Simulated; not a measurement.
# Quasiparticle gap of SnSe2 (layers cut from the bulk crystal), part 2 of 2

How far does one-shot GW move the PBE gap of SnSe2 (layers cut from the bulk crystal)?

PBE, then G0W0 on it, plane waves, PAW. Known limits of the many-body steps: finite bands, screening cutoff and k mesh; no spin-orbit coupling in G0W0; screening cutoff under 40 eV in some runs.

So far. Step 2 (Relaxing the structure): The program's warnings for this run: band table not solved further. Step 3 (The PBE band structure): Over mesh and path the gap is 0.644 eV, from k = (0.100, 0.100, 0.000) to k = (0.500, 0.000, 0.000). The least direct gap found is 0.927 eV, at k = (0.450, 0.000, 0.000).

In doubt: masses and optical values from hybrid runs of this build are listed as unsure (in some of the runs), which bears on the screening that GW takes from such a start.

## 4. G0W0 on the 6×6×1 mesh

G0W0 replaces the xc potential by a self-energy built once from the orbitals of the start. Levels are corrected in the window of bands that the input names, at points of the mesh.

This step: G0W0 on PBE, plane waves, PAW; PAW set soft_1.

input.yaml

```yaml
crystal:
  lattice:
    - [3.8397906219, 0.0, 0.0]
    - [-1.9198953109, 3.3253562237, 0.0]
    - [0.0, 0.0, 53.5]
  atoms:
    - { symbol: Se, position: [0.3333333333, 0.6666666667, 0.3582045063] }
    - { symbol: Sn, position: [0.0, 0.0, 0.3879861572] }
    - { symbol: Se, position: [0.6666666667, 0.3333333333, 0.4177714918] }
    - { symbol: Se, position: [0.3333333333, 0.6666666667, 0.4702486974] }
    - { symbol: Sn, position: [0.0, 0.0, 0.5] }
    - { symbol: Se, position: [0.6666666667, 0.3333333333, 0.5297513026] }
    - { symbol: Se, position: [0.3333333333, 0.6666666667, 0.5822285082] }
    - { symbol: Sn, position: [0.0, 0.0, 0.6120138428] }
    - { symbol: Se, position: [0.6666666667, 0.3333333333, 0.6417954937] }
  periodic: [true, true, false]
kpoints:
  mp_grid: { grid: [6, 6, 1] }
hamiltonian:
  xc: pbe
  pseudopotentials: { kind: paw, paw: { folder: soft_1 } }
scf:
  occupations: { method: fixed }
  convergence: { dr2_threshold: 1.0e-10 }
gw:
  n_empty_bands: 812
  ecut_chi: 65.0
  qp_bands: [v3, c3]
  qp_kpoints: band_edges
  screening: { model: contour_deformation }
```

Started as:

```sh
dft run input.yaml --threads 2 --pin off --max-ram 92160MiB --backend cuda --events-out ev --progress --plain --runs-dir out --devices 1 --max-vram 13GiB
```

Numbers of over 12 decimals in the logs are rounded to 6 here.

The log of the run:

```text
GPUs: using 1 of 1 available (devices: 1).
[...]
GPU FFT provider: cuFFT
GPU libraries: cuBLAS 13.8.2, cuFFT 12.4.0, cuSOLVER 12.3.4
Crystal: 9 atoms, lattice volume = 683.124 Å³
Basis set: ecut = 420 eV, 13319 PW (Γ)
Bands: 83, of which v1, the nominal top of the filled ones, is band 69 counted from 1 (68 counted from 0)
Symmetry: 12 space group operations
[...]
k-points: 7 of 36
[...]
GPU buffer pool allocated for 262440 grid points (all kernels)
[...]
SCF iter  13: F=-50890.301948 eV  HF=-50890.301948 eV  |F-HF|=1.75e-10  |Δ(HF+E_count)|=  2.76e-10  Δρ=4.07e-8  dr2=1.74e-11  ethr=1.00e-12  ⟨swp⟩=21.3  Hψ=3683  notcnv=0
SCF 1 converged in 13 iterations: F = -50890.301948 eV  dr2 = 1.74e-11
[...]
the band table was solved once the SCF had ended and its energy, with any forces and stress, was formed, with the checks that follow a solve (2929 applications of the Hamiltonian). They found nothing against the state; the energy, forces and stress were not computed again (output.eigenvalues in the input reference)
[...]
G₀W₀ screening: q 1/7
[... further progress lines ...]
SCF converged after 13 iterations
Free energy (F): -50890.301948 eV
[...]
Internal energy: -50890.301948 eV  (E = F + TS)
E sigma→0 (E₀):  -50890.301948 eV
Fermi energy:    -5.929191 eV
[...]
--- Band table (eV; the first three rows and the last of 7) ---
  k-point 0: bands = [... 65 lower, -6.1038, -6.1038, -6.0431, -6.0431, -4.8028, -4.1727, -3.6003, -2.9410, ... 10 higher]
  k-point 1: bands = [... 65 lower, -6.2121, -6.0409, -6.0063, -5.9292, -4.0180, -3.7986, -3.5933, -2.2539, ... 10 higher]
  k-point 2: bands = [... 65 lower, -6.4776, -6.3348, -6.2473, -6.0742, -4.9689, -4.6286, -4.4048, -1.9806, ... 10 higher]
  k-point 6: bands = [... 65 lower, -6.8670, -6.8670, -6.3422, -6.3422, -4.7628, -4.2441, -3.7310, -1.3032, ... 10 higher]
  ° read free of the cell's end (the report's vacuum.weakly_bound_levels)
--- G₀W₀: contour deformation, 7 samples at zero and on the imaginary axis and 1 off it, 36 q-points, 812 empty bands' worth ---
  eigenvalues of the whole cell's RPA ε∞ on this k-mesh (on a slab, of 1 + 4πα/V) = 1.3007, 5.3987, 5.3987; static W/v taken at q = 0 is 0.314549
  bands read: the sum over 881 bands ends inside a degenerate multiplet in 1 slot, whose members it reads at an even weight; the widest, k=0: bands 881 to 882 (counted from 1) at 1/2 each
  gw.qp_kpoints: band_edges: 7 of 7 stored k-points solved, in 1 pass; an edge of the gap read off the rows below is read off those points alone
    ik  band        ε_KS         Σx   Σc(E_QP)       V_xc       Z   E_QP_lin       E_QP  E_QP is
     0    67     -6.1038   -17.4599     1.7338   -15.4721  0.7111    -6.3604    -6.3578  root
     0    68     -6.0431   -17.4969     1.6989   -15.5562  0.7164    -6.2870    -6.2848  root
     0    69     -6.0431   -17.4969     1.6989   -15.5562  0.7164    -6.2870    -6.2848  root
     0    70     -4.8028   -11.9678    -2.6501   -14.9846  0.7561    -4.4327    -4.4361  root
     0    71     -4.1727   -11.9546    -2.8077   -15.2037  0.7449    -3.7248    -3.7315  root
     0    72     -3.6003   -11.9103    -3.1781   -15.5578  0.7347    -3.1223    -3.1311  root
     1    67     -6.0409   -17.4489     1.7501   -15.4398  0.7125    -6.3026    -6.3000  root
     1    68     -6.0063   -17.2616     1.7874   -15.2235  0.7198    -6.2593    -6.2570  root
     1    69     -5.9292   -17.5273     1.6940   -15.5932  0.7187    -6.1713    -6.1692  root
     1    70     -4.0180   -11.6854    -3.0411   -15.1552  0.7337    -3.5832    -3.5894  root
     1    71     -3.7986   -11.9009    -3.1131   -15.4826  0.7240    -3.3224    -3.3300  root
     1    72     -3.5933   -12.0913    -3.2326   -15.8018  0.7212    -3.1075    -3.1154  root
     2    67     -6.3348   -16.9440     1.8585   -14.8063  0.7115    -6.6178    -6.6141  root
     2    68     -6.2473   -17.3377     1.8461   -15.2107  0.7071    -6.5318    -6.5282  root
     2    69     -6.0742   -17.4603     1.7600   -15.4442  0.7155    -6.3328    -6.3303  root
     2    70     -4.9689   -11.1995    -2.7265   -14.2626  0.7433    -4.6294    -4.6324  root
     2    71     -4.6286   -11.1104    -2.9093   -14.4052  0.7353    -4.2381    -4.2432  root
     2    72     -4.4048   -10.9037    -3.0830   -14.3553  0.7377    -4.0315    -4.0362  root
     3    67     -6.6175   -17.1884     2.0331   -14.8666  0.6958    -6.9097    -6.9061  root
     3    68     -6.3693   -17.3005     1.8999   -15.1109  0.7031    -6.6634    -6.6590  root
     3    69     -6.1767   -17.4293     1.7989   -15.3656  0.7131    -6.4443    -6.4414  root
     3    70     -5.2431   -11.2820    -2.5870   -14.1701  0.7429    -4.9398    -4.9419  root
     3    71     -5.1915   -10.9880    -2.6828   -13.9866  0.7427    -4.8733    -4.8758  root
     3    72     -4.8109   -11.4806    -2.7093   -14.5181  0.7403    -4.4796    -4.4827  root
     4    67     -6.6376   -16.8927     2.0734   -14.4938  0.6984    -6.9687    -6.9630  root
     4    68     -6.1648   -17.2489     1.8523   -15.1203  0.7130    -6.4443    -6.4411  root
     4    69     -6.0197   -17.3327     1.7987   -15.2748  0.7174    -6.2814    -6.2789  root
     4    70     -3.9340   -11.7818    -3.1612   -15.3739  0.7257    -3.4957    -3.5031  root
     4    71     -3.8757   -11.9079    -3.1424   -15.5163  0.7176    -3.4001    -3.4097  root
     4    72     -3.8654   -12.0320    -3.1017   -15.5979  0.7190    -3.3938    -3.4012  root
     5    67     -6.7258   -16.7190     2.0019   -14.4092  0.6927    -7.0391    -7.0336  root
     5    68     -6.3791   -17.0258     1.8759   -14.8731  0.7078    -6.6599    -6.6560  root
     5    69     -6.3266   -17.1818     1.9288   -14.9658  0.7099    -6.6179    -6.6138  root
     5    70     -4.4755   -11.6139    -2.8364   -14.8266  0.7333    -4.0946    -4.0993  root
     5    71     -4.3588   -11.5485    -2.9418   -14.9025  0.7277    -3.9400    -3.9466  root
     5    72     -4.1773   -11.7059    -3.0430   -15.1687  0.7252    -3.7513    -3.7574  root
     6    67     -6.8670   -16.8080     2.1623   -14.3162  0.6851    -7.2021    -7.1964  root
     6    68     -6.3422   -17.1606     1.9143   -14.9647  0.7091    -6.6278    -6.6238  root
     6    69     -6.3422   -17.1606     1.9143   -14.9647  0.7091    -6.6278    -6.6238  root
     6    70     -4.7628   -10.7927    -2.8551   -13.9923  0.7406    -4.4150    -4.4184  root
     6    71     -4.2441   -11.1236    -3.0983   -14.6473  0.7246    -3.8111    -3.8187  root
     6    72     -3.7310   -11.6706    -3.4083   -15.5452  0.7080    -3.2525    -3.2647  root
```

It took 1.9 min on 1 × NVIDIA H100 80GB HBM3 (shared by 6 runs) with 2 threads of AMD EPYC 7R13 (Zen 3), shared host; peak memory 3.6 GiB; 2.9 min of CPU time.

This step gave:

- bands summed: 881
- plane waves in the screening matrix: 881
- q-points in the mesh: 36
- G0W0 gap over the corrected points: 1.227 eV
- k of the valence top: 0, 0.1667, 0
- k of the conduction bottom: 0, -0.5, 0
- starting gap on the mesh: 0.6861 eV
- Z at the valence top: 0.7187
- Z at the conduction bottom: 0.7429
- least direct G0W0 gap over the corrected points: 1.499 eV

Over all 7 irreducible mesh points the G0W0 gap is 1.227 eV, from k = (0.000, 0.167, 0.000) to k = (0.000, -0.500, 0.000). The PBE gap of this run on the mesh is 0.686 eV. The two states that bound the G0W0 gap lie that far apart at the start, so the correction of the gap is 1.227 − 0.686 = +0.541 eV.

Labels follow the order of the start: v1 is the top filled band, c1 the lowest empty one; levels that stay degenerate share a row, the window can cut a multiplet, doubted levels are not marked in this list, bands outside the window were not corrected, and the list may be a part of the corrected levels. The levels before and after the correction (eV, zero at the valence-band top of each column):

|  | conduction bottom | valence top |
| --- | --- | --- |
| Kohn-Sham | 0.69 | 0.00 |
| G0W0 | 1.23 | 0.00 |

|  | level | occupation | energy (eV) |
| --- | --- | --- | --- |
| Kohn-Sham | (0 0.167 0) v3 | 2 | -0.112 |
| Kohn-Sham | (0 0.167 0) v2 | 2 | -0.077 |
| Kohn-Sham | (0 0.167 0) v1 | 2 | 0.000 |
| Kohn-Sham | (0 0.167 0) c1 | 0 | 1.911 |
| Kohn-Sham | (0 0.167 0) c2 | 0 | 2.131 |
| Kohn-Sham | (0 0.167 0) c3 | 0 | 2.336 |
| Kohn-Sham | (0 -0.5 0) v3 | 2 | -0.688 |
| Kohn-Sham | (0 -0.5 0) v2 | 2 | -0.440 |
| Kohn-Sham | (0 -0.5 0) v1 | 2 | -0.247 |
| Kohn-Sham | (0 -0.5 0) c1 | 0 | 0.686 |
| Kohn-Sham | (0 -0.5 0) c2 | 0 | 0.738 |
| Kohn-Sham | (0 -0.5 0) c3 | 0 | 1.118 |
| G0W0 | (0 0.167 0) v3 | 2 | -0.131 |
| G0W0 | (0 0.167 0) v2 | 2 | -0.088 |
| G0W0 | (0 0.167 0) v1 | 2 | 0.000 |
| G0W0 | (0 0.167 0) c1 | 0 | 2.580 |
| G0W0 | (0 0.167 0) c2 | 0 | 2.839 |
| G0W0 | (0 0.167 0) c3 | 0 | 3.054 |
| G0W0 | (0 -0.5 0) v3 | 2 | -0.737 |
| G0W0 | (0 -0.5 0) v2 | 2 | -0.490 |
| G0W0 | (0 -0.5 0) v1 | 2 | -0.272 |
| G0W0 | (0 -0.5 0) c1 | 0 | 1.227 |
| G0W0 | (0 -0.5 0) c2 | 0 | 1.293 |
| G0W0 | (0 -0.5 0) c3 | 0 | 1.687 |

The parts of the quasiparticle energy for the two states that bound the G0W0 gap, in eV on the run's own scale (QP = start + Σx + Σc − Vxc, with Σc at the quasiparticle energy):

| edge | k | band | start | Σx | Σc | Vxc | Z | QP |
| --- | --- | --- | --- | --- | --- | --- | --- | --- |
| valence top | (0.000, 0.167, 0.000) | 69 | −5.929 | −17.527 | 1.694 | −15.593 | 0.719 | −6.169 |
| conduction bottom | (0.000, -0.500, 0.000) | 70 | −5.243 | −11.282 | −2.587 | −14.170 | 0.743 | −4.942 |

## 5. Spin-orbit coupling

This run has two-component orbitals with spin-orbit coupling.

This step: DFT, PBE with spin-orbit coupling, plane waves, PAW; PAW set soft_1.

input.yaml: that of step 4 with these lines changed.

```diff
@@ -18,13 +18,26 @@
   mp_grid: { grid: [6, 6, 1] }
+  band_path:
+    path:
+      - [0.0, 0.0, 0.0]
+      - [0.5, 0.0, 0.0]
+      - [0.3333333333, 0.3333333333, 0.0]
+      - [0.1, 0.1, 0.0]
+      - [0.45, 0.0, 0.0]
+    npoints: 1
 hamiltonian:
   xc: pbe
-  pseudopotentials: { kind: paw, paw: { folder: soft_1 } }
+  pseudopotentials: { kind: paw_fr, paw: { folder: soft_1 } }
 scf:
-  occupations: { method: fixed }
-  convergence: { dr2_threshold: 1.0e-10 }
-gw:
-  n_empty_bands: 812
-  ecut_chi: 65.0
-  qp_bands: [v3, c3]
-  qp_kpoints: band_edges
-  screening: { model: contour_deformation }
+  occupations: { method: fermi_dirac, width: 0.02 }
+  n_extra_bands: 14
+magnetization:
+  noncollinear: true
+  spin_orbit: true
+output:
+  eigenvalues: true
+  forces: true
+  stress: true
+  write_density: true
+  write_potential: true
+  elf: true
+  volumetric_format: npy
```

The log of the run:

```text
[...]
GPUs: using 1 of 1 available (devices: 1).
[...]
non-collinear run that drives no moment, with spin-orbit: no starting moment large enough to seed its density (crystal.atoms[].spin), no starting occupations that ask for one, no magnetisation constraint and no magnetic field, so the semilocal B_xc is pinned to zero
[...]
GPU FFT provider: cuFFT
GPU libraries: cuBLAS 13.8.2, cuFFT 12.4.0, cuSOLVER 12.3.4
Crystal: 9 atoms, lattice volume = 683.124 Å³
Basis set: ecut = 420 eV, 13319 PW (Γ), exchange–correlation on 54×54×720 points (8 copies of the dense FFT grid, shifted against one another)
Bands: 152, of which v1, the nominal top of the filled ones, is band 138 counted from 1 (137 counted from 0)
Symmetry: 12 space group operations + 12 with time reversal
[...]
k-points: 7 of 36
Projection manifold: j_resolved (fully-relativistic pseudo-atomic orbitals)
[...]
GPU buffer pool allocated for 262440 grid points (all kernels)
[...]
SCF iter   1: F=—  HF=-50898.483579 eV  |F-HF|=—  |Δ(HF+E_count)|=         —  Δρ=1.71e-2  dr2=2.98e0  dr2_m=0.00e0 (ungated)  ethr=2.18e-3  |M|=0.00e0 ∫|m|=0.00e0 μB  |m|>n=0.0e0 m-floor=0.0e0 τ_xc=0.0e0  β_m=0.30  ⟨swp⟩=1.4  Hψ=3868  notcnv=0
[...]
spin=Noncollinear: Resta preconditioning applied to the charge; magnetization (m_x, m_y, m_z) channels mix plain (no charge-response kernel on spin).
[...]
site 6: m = (+0.0000, +0.0000, +0.0000) μB, |m| = 0.0000 μB  (R = 1.13 Å)
  site 7: m = (+0.0000, +0.0000, +0.0000) μB, |m| = 0.0000 μB  (R = 1.13 Å)
  site 8: m = (+0.0000, +0.0000, +0.0000) μB, |m| = 0.0000 μB  (R = 1.13 Å)
Free energy (F): -50897.720953 eV
[...]
Internal energy: -50897.720953 eV  (E = F + TS)
E sigma→0 (E₀):  -50897.720953 eV
Entropy (-TS):   -0.000000 eV (-0.000 meV/atom)
Fermi energy:    -5.532337 eV
[...]
--- Forces (eV/Å), atoms counted from 1 ---
  atom   1  Se     0.00000000    -0.00000000    -0.10207887
  atom   2  Sn     0.00000000     0.00000000    -0.06749557
  atom   3  Se    -0.00000000     0.00000000    -0.02121284
  atom   4  Se     0.00000000    -0.00000000     0.00293420
  atom   5  Sn     0.00000000    -0.00000000     0.00000000
  atom   6  Se    -0.00000000     0.00000000    -0.00293420
  atom   7  Se     0.00000000    -0.00000000     0.02121284
  atom   8  Sn    -0.00000000    -0.00000000     0.06749557
  atom   9  Se    -0.00000000     0.00000000     0.10207887
  max |Σ_I F_I| component: 1.39e-17 eV/Å
--- 2D stress c σ (N/m, compression-positive) ---
        3.901462      -0.000000       0.000000
        0.000000       3.901462       0.000000
        0.000000       0.000000       0.000000
  P = ½ c Tr σ = 3.9015 N/m
--- Band table (eV; the first three rows and the last of 7) ---
  k-point 0: bands = [... 134 lower, -5.9660, -5.9660, -5.9055, -5.9055, -4.7841, -4.7841, -4.1555, -4.1555, ... 10 higher]
  k-point 1: bands = [... 134 lower, -6.0109, -6.0109, -5.8519, -5.8519, -4.0144, -4.0144, -3.7929, -3.7929, ... 10 higher]
  k-point 2: bands = [... 134 lower, -6.2021, -6.2021, -6.0408, -6.0408, -4.9559, -4.9559, -4.6173, -4.6173, ... 10 higher]
  k-point 6: bands = [... 134 lower, -6.3846, -6.3846, -6.2972, -6.2972, -4.7560, -4.7560, -4.2380, -4.2380, ... 10 higher]
[key lines of the parts left out:]
SCF converged after 11 iterations
Magnetization: |M| = 0.0000 μB,  M = (+0.0000, +0.0000, +0.0000) μB
```

The job ended after 15 s (1 × NVIDIA H100 80GB HBM3 (shared by 6 runs) with 2 threads; peak memory 1.9 GiB).

Numbers from this step:

| Item | Value |
| --- | --- |
| gap | 0.6265 eV |
| valence top at | k = (0.000, 0.167, 0.000) |
| conduction bottom at | M |
| least direct gap | 0.9360 eV |
| cell height | 53.5 Å |
| thickness between outer atoms | 15.17 Å |
| ionisation potential (top face) | 5.852 eV |
| electron affinity (top face) | 5.225 eV |

Over mesh and listed points the gap is 0.627 eV, from k = (0.000, 0.167, 0.000) to k = (0.500, 0.000, 0.000). The least direct gap found is 0.936 eV, at k = (0.450, 0.000, 0.000). PBE+SOC against PBE: 0.627 − 0.644 = −0.017 eV. Mesh, set of files and cutoff are the same, but the valence top lies at another k point, so this need not be the shift of one pair of states. The spin-orbit run sees mesh and listed points alone, so its gap is an upper bound: the coupling can move an edge off these points, and the change over the zone, its sign included where it is small, is not known.

## 6. The runs together

Each gap is the least one over the points named; times are wall times on shared hosts, not benchmarks. A G0W0 time includes the run's own self-consistent start. Runs with listed points see these and the mesh alone, so an edge that moves elsewhere is missed. Rows marked * are further runs, not shown as steps, whose inputs differ from the G0W0 step on the same start in the columns given; solver thresholds can differ too. Symmetry makes (0.500, 0.000, 0.000) and (0.000, -0.500, 0.000) one point.

| level | mesh | files, cutoff | bands summed, screening | points | gap (eV) | valence top | conduction bottom | least direct gap (eV) | time |
| --- | --- | --- | --- | --- | --- | --- | --- | --- | --- |
| PBE | 6×6×1 | soft_1 PAW, 420 eV | - | mesh and path | 0.644 | (0.100, 0.100, 0.000) | (0.500, 0.000, 0.000) | 0.927 | 12 s |
| PBE+SOC | 6×6×1 | soft_1 PAW, 420 eV | - | mesh and listed points | 0.627 | (0.000, 0.167, 0.000) | (0.500, 0.000, 0.000) | 0.936 | 15 s |
| G0W0@PBE* | 6×6×1 | soft_1 PAW, 420 eV | 404, 36 eV | all 7 irreducible mesh points | 1.214 | (0.000, 0.167, 0.000) | (0.000, -0.500, 0.000) | 1.501 | 37 s |
| G0W0@PBE | 6×6×1 | soft_1 PAW, 420 eV | 881, 65 eV | all 7 irreducible mesh points | 1.227 | (0.000, 0.167, 0.000) | (0.000, -0.500, 0.000) | 1.499 | 1.9 min |

## 7. Summary of results

```
PBE gap over mesh and path                      : 0.644 eV, from k = (0.100, 0.100, 0.000) to k = (0.500, 0.000, 0.000)
G0W0@PBE gap over all 7 irreducible mesh points : 1.227 eV, from k = (0.000, 0.167, 0.000) to k = (0.000, -0.500, 0.000)
PBE+SOC gap over mesh and listed points         : 0.627 eV
GW settings                                     : 6×6×1 mesh, 812 empty bands, screening to 65 eV, PAW set soft_1 files
known limits                                    : finite bands, screening cutoff and k mesh; no spin-orbit coupling in G0W0; screening cutoff under 40 eV in some runs
```

Over all 7 irreducible mesh points the G0W0 gap is 1.227 eV, from k = (0.000, 0.167, 0.000) to k = (0.000, -0.500, 0.000). The PBE gap of this run on the mesh is 0.686 eV. The two states that bound the G0W0 gap lie that far apart at the start, so the correction of the gap is 1.227 − 0.686 = +0.541 eV. The valence state moves by −6.169 − (−5.929) = −0.240 eV and the conduction state by −4.942 − (−5.243) = +0.301 eV, on the run's own scale; with 404 bands the edge states move by +0.042 and +0.570 eV, so the split between the edges depends on the bands and cutoff. Over mesh and path, PBE puts the valence top at k = (0.100, 0.100, 0.000), where no G0W0 correction was computed. The G0W0 gap over the whole zone is therefore not known from this run; at its settings it can only be equal to or under the 1.227 eV found, and no correction is carried over from another point. For the start itself the gap is 0.644 eV over mesh and path and 0.686 eV on the mesh of the G0W0 run. From 404 bands and 36 eV to 881 bands and 65 eV the gap moves by 1.227 − 1.214 = +0.013 eV; bands and screening cutoff rise together, so their parts are not told apart. Two runs can't test a law of convergence, so the limit is not known. G0W0 on other starts in this series, not shown as steps and not all at these settings: 1.591 eV on HSE06 (6×6×1, soft_1 PAW, 446 bands, 39 eV). PBE+SOC against PBE: 0.627 − 0.644 = −0.017 eV. Mesh, set of files and cutoff are the same, but the valence top lies at another k point, so this need not be the shift of one pair of states. The spin-orbit run sees mesh and listed points alone, so its gap is an upper bound: the coupling can move an edge off these points, and the change over the zone, its sign included where it is small, is not known. What spin-orbit coupling does to the G0W0 levels was not computed, so no sum with the G0W0 gap is formed. The G0W0 runs are scalar-relativistic. No pair of G0W0 runs that differ in the mesh alone is shown (6×6×1 is a supercell whose nearest images lie 23 Å apart), so the error from the mesh is not known here. G0W0 is shown with one set of atomic data (soft_1 PAW), so the error from the files is not known here. A screening cutoff under 40 eV is crude: G0W0@PBE with 404 bands at 36 eV.

[Paths, hosts, dates, memory and timing lines, banners, echoed tables and standing remarks are left out of the program output.]

[Logs are printed without paths, hosts, clocks, repeated set-up lines and the standing remarks that a program may print on its own settings, such as how far it seeks lower states.]

[Runs of the session that timed out or met a known fault of the program may be left out.]

[Cells called generated may have been cut or substituted from an entry of the Crystallography Open Database or the Materials Project.]

[Hosts, paths, dates, database ids (printed as entryN), source tags and the programs' standing remarks are cut or masked in the printed files.]
